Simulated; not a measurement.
**AlAs (F-43m) under biaxial strain in the (001) plane**

Wanted: the shifts of the zone-centre modes of AlAs (F-43m) with strain.

Calculated with an electronic-structure code; DFT PBE, scalar-relativistic, plane waves, PAW; PAW set soft_1.

### 1. The structure

It takes space group F-43m (No. 216, cubic). Conventional cell: a = 5.661 Å, b = 5.661 Å, c = 5.661 Å, α = 90.00°, β = 90.00°, γ = 90.00°. Nearest to Al lie 4 As at 2.45 Å. Nearest to As lie 4 Al at 2.45 Å. Farther neighbours are not listed.

### 2. Relaxation

The cell and atoms are relaxed, since residual forces and stress would shift the frequencies.

input.yaml reads:

```yaml
crystal:
  lattice:
    - [0.0, 2.8304, 2.8304]
    - [2.8304, 0.0, 2.8304]
    - [2.8304, 2.8304, 0.0]
  atoms:
    - { symbol: Al, position: [0.0, 0.0, 0.0] }
    - { symbol: As, position: [0.75, 0.75, 0.75] }
kpoints:
  mp_grid: { grid: [8, 8, 8] }
hamiltonian:
  xc: pbe
  pseudopotentials: { kind: paw, paw: { folder: soft_1 } }
scf:
  occupations: { method: gaussian, width: 0.02 }
output:
  forces: true
  stress: true
  eigenvalues: true
relax:
  adjacent_minimum: "off"
  f_tol: 0.005
  max_steps: 80
  cell: { stress_tol: 0.05 }
```

Launch:

```sh
dft run input.yaml --threads 4 --pin off --max-ram 10240MiB --backend cpu --events-out ev --progress --plain --runs-dir out
```

Numbers of over 12 decimals in the logs are rounded to 6 here.

The log of the run:

```text
Engine: dft, x86_64-unknown-linux-gnu
Pseudopotentials: kind: paw
Pseudopotential: Al, paw, valence charge 3, recommended cutoff 420 eV (normal), soft_1/Al.paw
Pseudopotential: As, paw, valence charge 15, recommended cutoff 420 eV (normal), soft_1/As.paw
Functional definition: PBE
  parameter kappa = 0.804
  parameter beta = 0.066725
  exchange = pbe_x(kappa = kappa, mu = beta*pi^2/3)
  correlation = pbe_c(beta = beta)
Crystal: 2 atoms, lattice volume = 45.350 Å³
Basis set: ecut = 420 eV, 893 PW (Γ), exchange–correlation on 54×54×54 points (8 copies of the dense FFT grid, shifted against one another)
Bands: 13, of which v1, the nominal top of the filled ones, is band 9 counted from 1 (8 counted from 0)
Symmetry: 24 space group operations
Space group: F-43m (ITA 216), of the structure as read, at distance tolerance 3.6e-5 Å
k-points: 29 of 512 (time reversal used)
Non-local potential: Al, projectors of the file, l = 0: 2, l = 1: 2, l = 2: 1
Non-local potential: As, projectors of the file, l = 0: 2, l = 1: 2, l = 2: 3, l = 3: 1
PAW form: soft (Blöchl's): semilocal exchange-correlation on the pseudo side does not see the compensation charge
PAW one-centre angular grid: Al, 110 points (default); XC on 64 Gauss nodes
PAW one-centre angular grid: As, 590 points (default); XC on 64 Gauss nodes
Initial density: superposition of atomic densities (chi_scale 0.1, normalization cell, long waves kept (reshape's long-wave potential 0.00 eV rms))
Initial wavefunctions: pseudopotential atomic-orbital guess
Functional: x = pbe(κ = 0.804, μ = 0.219515), c = pbe(β = 0.066725)
SCF iter   1: F=—  HF=-5394.738743 eV  |F-HF|=—  |Δ(HF+E_count)|=         —  Δρ=3.65e-2  dr2=6.77e-1  ethr=3.10e-3  ⟨swp⟩=5.9  Hψ=2308  notcnv=0
preconditioner: auto → none  [insulator: Δε(μ)=1.808 eV  Ē_g=10.102 eV  σ=0.020 eV  W_gap=1.00  n_scr=14 (ndim 8)  ℏωp=15.6 eV  f_vac=0.000  D(μ)=0.00/eV (n_scr^D=0)  ε∞_Penn≈3.4]
SCF iter   2: F=—  HF=-5394.621606 eV  |F-HF|=—  |Δ(HF+E_count)|=   1.17e-1  Δρ=1.68e-2  dr2=9.46e-2  ethr=3.10e-3  ⟨swp⟩=2.1  Hψ=734  notcnv=0
SCF iter   3: F=—  HF=-5394.612699 eV  |F-HF|=—  |Δ(HF+E_count)|=   8.91e-3  Δρ=4.25e-3  dr2=9.41e-3  ethr=5.26e-4  ⟨swp⟩=3.0  Hψ=754  notcnv=0
SCF iter   4: F=—  HF=-5394.609955 eV  |F-HF|=—  |Δ(HF+E_count)|=   2.74e-3  Δρ=8.24e-4  dr2=1.61e-4  ethr=5.23e-5  ⟨swp⟩=2.1  Hψ=757  notcnv=0
SCF iter   5: F=—  HF=-5394.610002 eV  |F-HF|=—  |Δ(HF+E_count)|=   4.76e-5  Δρ=2.01e-4  dr2=7.18e-6  ethr=8.94e-7  ⟨swp⟩=2.6  Hψ=490  notcnv=0
SCF iter   6: F=—  HF=-5394.610025 eV  |F-HF|=—  |Δ(HF+E_count)|=   2.30e-5  Δρ=2.37e-5  dr2=1.27e-7  ethr=3.99e-8  ⟨swp⟩=2.2  Hψ=472  notcnv=0
SCF iter   7: F=-5394.610025 eV  HF=-5394.610025 eV  |F-HF|=1.89e-10  |Δ(HF+E_count)|=   1.87e-7  Δρ=1.76e-6  dr2=1.63e-9  ethr=5.56e-10  ⟨swp⟩=5.1  Hψ=1791  notcnv=0
SCF 1 converged in 7 iterations: F = -5394.610025 eV  dr2 = 1.63e-9
  greatest PAW one-centre occupation: 0.999 electrons in one spin orbital (limit 2), on the As atom at site 1 (counted from 0), in its partial waves of l = 2
relax step   1: F+E_penalty+E_count = -5394.61002543 eV  Δ(F+E_penalty+E_count) = +0.000e0 eV  max|allowed force component| = 1.041e-16 eV/Å  Δτ_max = 0.0000 Å  P = +2.573 GPa  Ω = 45.350 Å³  (7 SCF iters, dr2 threshold 1.00e-7 eV, accepted)
Crystal: 2 atoms, lattice volume = 46.750 Å³
Basis set: ecut = 420 eV, 941 PW (Γ), exchange–correlation on 54×54×54 points (8 copies of the dense FFT grid, shifted against one another)
Initial density: handed on by an earlier stage of this run
Initial wavefunctions: those handed on with the density
iter 1 solved again at ethr=6.61e-6 eV; its pass at ethr=3.10e-3 eV (dr2=1.19e-3 eV) is discarded
SCF iter   1: F=—  HF=-5394.622534 eV  |F-HF|=—  |Δ(HF+E_count)|=         —  Δρ=1.29e-3  dr2=1.18e-3  ethr=6.61e-6  ⟨swp⟩=1.2  Hψ=2710  notcnv=0
preconditioner: auto → none  [insulator: Δε(μ)=1.487 eV  Ē_g=9.755 eV  σ=0.020 eV  W_gap=1.00  n_scr=14 (ndim 8)  ℏωp=15.4 eV  f_vac=0.010  D(μ)=0.00/eV (n_scr^D=0)  ε∞_Penn≈3.5]
SCF iter   2: F=—  HF=-5394.622309 eV  |F-HF|=—  |Δ(HF+E_count)|=   2.24e-4  Δρ=5.63e-4  dr2=1.68e-4  ethr=6.56e-6  ⟨swp⟩=2.2  Hψ=487  notcnv=0
SCF iter   3: F=—  HF=-5394.622317 eV  |F-HF|=—  |Δ(HF+E_count)|=   7.87e-6  Δρ=1.36e-4  dr2=1.64e-5  ethr=9.33e-7  ⟨swp⟩=2.8  Hψ=648  notcnv=0
SCF iter   4: F=—  HF=-5394.622313 eV  |F-HF|=—  |Δ(HF+E_count)|=   4.65e-6  Δρ=4.04e-5  dr2=4.95e-7  ethr=9.10e-8  ⟨swp⟩=2.0  Hψ=638  notcnv=0
SCF iter   5: F=-5394.622313 eV  HF=-5394.622313 eV  |F-HF|=1.35e-8  |Δ(HF+E_count)|=   5.56e-7  Δρ=5.97e-6  dr2=1.14e-8  ethr=1.11e-9  ⟨swp⟩=5.5  Hψ=1752  notcnv=0
SCF 2 converged in 5 iterations: F = -5394.622313 eV  dr2 = 1.14e-8
relax step   2: F+E_penalty+E_count = -5394.62231323 eV  Δ(F+E_penalty+E_count) = -1.229e-2 eV  max|allowed force component| = 2.886e-17 eV/Å  Δτ_max = 0.0000 Å  P = +0.337 GPa  Ω = 46.750 Å³  energy of the carried Pulay correction = -1.723e-4 eV  (5 SCF iters, dr2 threshold 2.00e-7 eV, accepted)
Crystal: 2 atoms, lattice volume = 46.968 Å³
iter 1 solved again at ethr=1.62e-7 eV; its pass at ethr=3.10e-3 eV (dr2=2.92e-5 eV) is discarded
SCF iter   1: F=—  HF=-5394.622521 eV  |F-HF|=—  |Δ(HF+E_count)|=         —  Δρ=1.93e-4  dr2=2.71e-5  ethr=1.62e-7  ⟨swp⟩=2.0  Hψ=2612  notcnv=0
preconditioner: auto → none  [insulator: Δε(μ)=1.502 eV  Ē_g=9.735 eV  σ=0.020 eV  W_gap=1.00  n_scr=14 (ndim 8)  ℏωp=15.3 eV  f_vac=0.007  D(μ)=0.00/eV (n_scr^D=0)  ε∞_Penn≈3.5]
SCF iter   2: F=—  HF=-5394.622529 eV  |F-HF|=—  |Δ(HF+E_count)|=   7.31e-6  Δρ=8.55e-5  dr2=3.92e-6  ethr=1.51e-7  ⟨swp⟩=2.4  Hψ=485  notcnv=0
SCF iter   3: F=—  HF=-5394.622529 eV  |F-HF|=—  |Δ(HF+E_count)|=  9.80e-10  Δρ=2.15e-5  dr2=4.13e-7  ethr=2.18e-8  ⟨swp⟩=3.0  Hψ=651  notcnv=0
SCF iter   4: F=-5394.622529 eV  HF=-5394.622529 eV  |F-HF|=1.13e-8  |Δ(HF+E_count)|=   9.33e-8  Δρ=6.25e-6  dr2=1.21e-8  ethr=1.11e-9  ⟨swp⟩=5.4  Hψ=1854  notcnv=0
SCF 3 converged in 4 iterations: F = -5394.622529 eV  dr2 = 1.21e-8
relax step   3: F+E_penalty+E_count = -5394.62252859 eV  Δ(F+E_penalty+E_count) = -2.154e-4 eV  max|allowed force component| = 4.152e-17 eV/Å  Δτ_max = 0.0000 Å  P = +0.019 GPa  Ω = 46.968 Å³  energy of the carried Pulay correction = -1.987e-4 eV  (4 SCF iters, dr2 threshold 2.00e-7 eV, accepted)
Basis set: ecut = 420 eV, 941 PW (Γ), exchange–correlation on 60×60×60 points (8 copies of the dense FFT grid, shifted against one another)
Initial wavefunctions: pseudopotential atomic-orbital guess (no wavefunctions were taken with the density)
iter 1 solved again at ethr=1.58e-7 eV; its pass at ethr=3.10e-3 eV (dr2=2.84e-5 eV) is discarded
SCF iter   1: F=—  HF=-5394.622765 eV  |F-HF|=—  |Δ(HF+E_count)|=         —  Δρ=2.95e-5  dr2=5.69e-8  ethr=1.58e-7  ⟨swp⟩=3.0  Hψ=3283  notcnv=0
preconditioner: auto → none  [insulator: Δε(μ)=1.504 eV  Ē_g=9.736 eV  σ=0.020 eV  W_gap=1.00  n_scr=14 (ndim 8)  ℏωp=15.3 eV  f_vac=0.006  D(μ)=0.00/eV (n_scr^D=0)  ε∞_Penn≈3.5]
SCF iter   2: F=—  HF=-5394.622758 eV  |F-HF|=—  |Δ(HF+E_count)|=   7.12e-6  Δρ=1.53e-5  dr2=1.71e-8  ethr=3.16e-10  ⟨swp⟩=2.0  Hψ=638  notcnv=0
SCF iter   3: F=—  HF=-5394.622759 eV  |F-HF|=—  |Δ(HF+E_count)|=   1.18e-6  Δρ=3.01e-6  dr2=8.16e-10  ethr=9.49e-11  ⟨swp⟩=2.0  Hψ=493  notcnv=0
SCF iter   4: F=—  HF=-5394.622759 eV  |F-HF|=—  |Δ(HF+E_count)|=   4.65e-8  Δρ=4.63e-7  dr2=6.84e-11  ethr=4.53e-12  ⟨swp⟩=2.0  Hψ=638  notcnv=0
SCF iter   5: F=-5394.622759 eV  HF=-5394.622759 eV  |F-HF|=1.46e-11  |Δ(HF+E_count)|=  5.42e-10  Δρ=1.11e-7  dr2=4.29e-12  ethr=1.00e-12  ⟨swp⟩=5.9  Hψ=1495  notcnv=0
SCF 4 converged in 5 iterations: F = -5394.622759 eV  dr2 = 4.29e-12
relax step   4: F+E_penalty+E_count = -5394.62275946 eV  Δ(F+E_penalty+E_count) = -2.309e-4 eV  max|allowed force component| = 3.892e-17 eV/Å  Δτ_max = 0.0000 Å  P = +0.026 GPa  Ω = 46.968 Å³  stress off target by 2.63e-2 GPa  SCF on the basis re-selected at this cell (its energy is not comparable with the rows above)  (5 SCF iters)
basis re-selected at this cell: Δ(F+E_penalty+E_count) = -2.309e-4 eV, ΔP = +0.008 GPa vs the last step (what re-selecting the basis moved, of the pressure what is left beyond the Pulay correction that the steps carried, after the strain that the cell walked since its last selection, with what the two solves' SCF thresholds leave and, on support functions, any second-order correction that the steps lacked; it is no measure of the basis error at this ecutwfc). The dense FFT grid was sized anew with the basis: this SCF ran on 30×30×30 points, the steps before it on 27×27×27, so part of this shift can come from that change (see relax.cell in the input reference). [rest of the remark cut]
SCF converged after 5 iterations
Free energy (F): -5394.622759 eV
Harris-Foulkes:  -5394.622759 eV  (|F-HF|=1.46e-11)
Internal energy: -5394.622759 eV  (E = F + TS)
E sigma→0 (E₀):  -5394.622759 eV
Fermi energy:    6.492907 eV
--- Per-component energies (eV) ---
  E_band       = -277.010731
  E_kinetic    = 119.970521
  E_local      = -2407.033426  (includes V_loc(G=0)·N_el)
  E_nonlocal   = -383.268801
  E_hartree    = 1305.981457
  E_xc         = -107.892820
  E_vxc        = -102.655823  (∫ρ·V_xc dr)
  E_paw        = -2482.970341  (= ΣΔE_a)
  E_vpaw       = -115.986200  (= ΣTr[D̂ρ^β])
  E_aug_tail   = -0.000006  (compensation charges beyond the density's cutoff)
  E_ewald      = -1439.409343
  E_smearing   = -0.000000  (= −TS)
  E_closure    = 0.000000  (closes the sum)
  Σ components = -5394.622759   (vs F -5394.622759, Δ=0.00e0)
--- Forces (eV/Å), atoms counted from 1 ---
  atom   1  Al     0.00000000     0.00000000     0.00000000
  atom   2  As     0.00000000     0.00000000     0.00000000
  max |Σ_I F_I| component: 7.94e-17 eV/Å
--- Stress (GPa, compression-positive) ---
        0.026310       0.000000       0.000000
        0.000000       0.026310       0.000000
        0.000000       0.000000       0.026310
  P = ⅓ Tr σ = 0.0263 GPa (0.263 kbar)
--- Band table (eV; the first three rows and the last of 29) ---
  k-point 0: bands = [... 5 lower, -5.9283, 5.7412, 5.7412, 5.7412, 7.5226, 9.9837, 9.9837, 9.9837]
  k-point 1: bands = [... 5 lower, -5.7827, 4.3193, 5.5866, 5.5866, 8.3256, 10.2558, 10.2558, 10.3358]
  k-point 2: bands = [... 5 lower, -5.3803, 2.4234, 5.2801, 5.2801, 8.2163, 10.5989, 10.5989, 11.9915]
  k-point 28: bands = [... 5 lower, -4.0507, 0.7578, 2.7043, 3.0433, 10.0573, 11.2086, 11.3266, 11.7675]
--- Relaxed structure (3 steps of the walk, 3 accepted, 1 SCFs on fresh bases) ---
  F+E_penalty+E_count = -5394.62275946 eV   max|allowed force component| = 3.892e-17 eV/Å   (the final SCF, on the basis selected at the relaxed cell)
  cell:  # Å, volume = 46.9683 Å³
    - [0, 2.863684, 2.863684]
    - [2.863684, 0, 2.863684]
    - [2.863684, 2.863684, 0]
  atoms:
    - { symbol: Al, position: [0, 0, 0] }
    - { symbol: As, position: [0.750000, 0.750000, 0.750000] }
```

It took 2.3 s on 4 threads of Intel Xeon Platinum 8375C at 2.90GHz (Ice Lake), shared host; peak memory 0.38 GiB.

The steps of the relaxation:

| step | energy less that of the first step (eV) | largest force component (eV/Å) | pressure (GPa) | volume (Å³) |
| --- | --- | --- | --- | --- |
| 1 | 0.0000 | 0.0000 | 2.57 | 45.35 |
| 2 | -0.0123 | 0.0000 | 0.34 | 46.75 |
| 3 | -0.0125 | 0.0000 | 0.02 | 46.97 |
| 4* | -0.0127 | 0.0000 | 0.03 | 46.97 |

Relaxation steps marked * repeat the geometry before them on a plane-wave basis chosen anew for their cell, so energy and pressure can jump there.

Forces are held to the 24 operations that the run works with; a distortion that breaks them can't arise in this run.

```csv
"conventional cell, symmetrised",before,after,change
a (Å),5.661,5.727,+1.2 %
b (Å),5.661,5.727,+1.2 %
c (Å),5.661,5.727,+1.2 %
volume (Å³/atom),22.67,23.48,+3.6 %
```

Final coordinates:

```
Al As
1.0
     0.00000    2.86368    2.86368
     2.86368    0.00000    2.86368
     2.86368    2.86368    0.00000
Al As
1 1
Cartesian
  0.0000 0.0000 0.0000
  4.2955 4.2955 4.2955
```

This step gave:

```
pressure          : 0.02631 GPa
gap on the k-mesh : 1.503 eV
volume per atom   : 23.48 Å³
```

In this step the volume went from 22.67 to 23.48 Å³/atom.

### 3. Tight relaxation

A first tight relaxation and response on 8×8×8 k points, not shown, drew a warning on the mesh, so the tight relaxation is repeated on 12×12×12 points.

input.yaml, the sections that differ from step 2:

```yaml
crystal:
  lattice:
    - [0.0, 2.8640192808, 2.8640192808]
    - [2.8640192808, 0.0, 2.8640192808]
    - [2.8640192808, 2.8640192808, 0.0]
  atoms:
    - { symbol: Al, position: [0.0, 0.0, 0.0] }
    - { symbol: As, position: [0.75, 0.75, 0.75] }
kpoints:
  mp_grid: { grid: [12, 12, 12] }
scf:
  occupations: { method: fixed }
relax:
  adjacent_minimum: "off"
  f_tol: 0.001
  max_steps: 60
  cell: { stress_tol: 0.01 }
# hamiltonian, output: as in step 2
```

The log of the run:

```text
[...]
Crystal: 2 atoms, lattice volume = 46.985 Å³
Basis set: ecut = 420 eV, 941 PW (Γ), exchange–correlation on 60×60×60 points (8 copies of the dense FFT grid, shifted against one another)
Bands: 13, of which v1, the nominal top of the filled ones, is band 9 counted from 1 (8 counted from 0)
Symmetry: 24 space group operations
[...]
k-points: 72 of 1728 (time reversal used)
[...]
k-point 71: bands = [... 5 lower, -4.0550, 0.7545, 2.7011, 3.0400, 10.0528, 11.2024, 11.3213, 11.7629]
--- Relaxed structure (1 steps of the walk, 1 accepted, 1 SCFs on fresh bases) ---
[...]
cell:  # Å, volume = 46.9848 Å³
    - [0.0, 2.8640192808, 2.8640192808]
    - [2.8640192808, 0.0, 2.8640192808]
    - [2.8640192808, 2.8640192808, 0.0]
  atoms:
    - { symbol: Al, position: [0.0, 0.0, 0.0] }
    - { symbol: As, position: [0.750000, 0.750000, 0.750000] }
[key lines of the parts left out:]
SCF converged after 6 iterations
Free energy (F): -5394.624367 eV
Fermi energy:    5.736434 eV
P = ⅓ Tr σ = 0.0062 GPa (0.062 kbar)
```

The job ended after 2.2 s (4 threads; peak memory 0.42 GiB; 7.7 s of CPU time).

Little changed from the start: no atom moved by 0.005 Å and no cell edge by 0.1 %.

This step gave:

```yaml
pressure: 0.006168 GPa
gap_on_the_k_mesh: 1.505 eV
volume_per_atom: 23.49 Å³
```

The forces vanish by symmetry and the pressure is 0.006 GPa, within the tolerances set. The cell now holds 23.49 Å³/atom.

[end of part 1 of 3]

[Logs are printed without paths, hosts, clocks, repeated set-up lines and the standing remarks that a program may print on its own settings, such as how far it seeks lower states.]

[Hosts, paths, dates, database ids (printed as entryN), source tags and the programs' standing remarks are cut or masked in the printed files.]
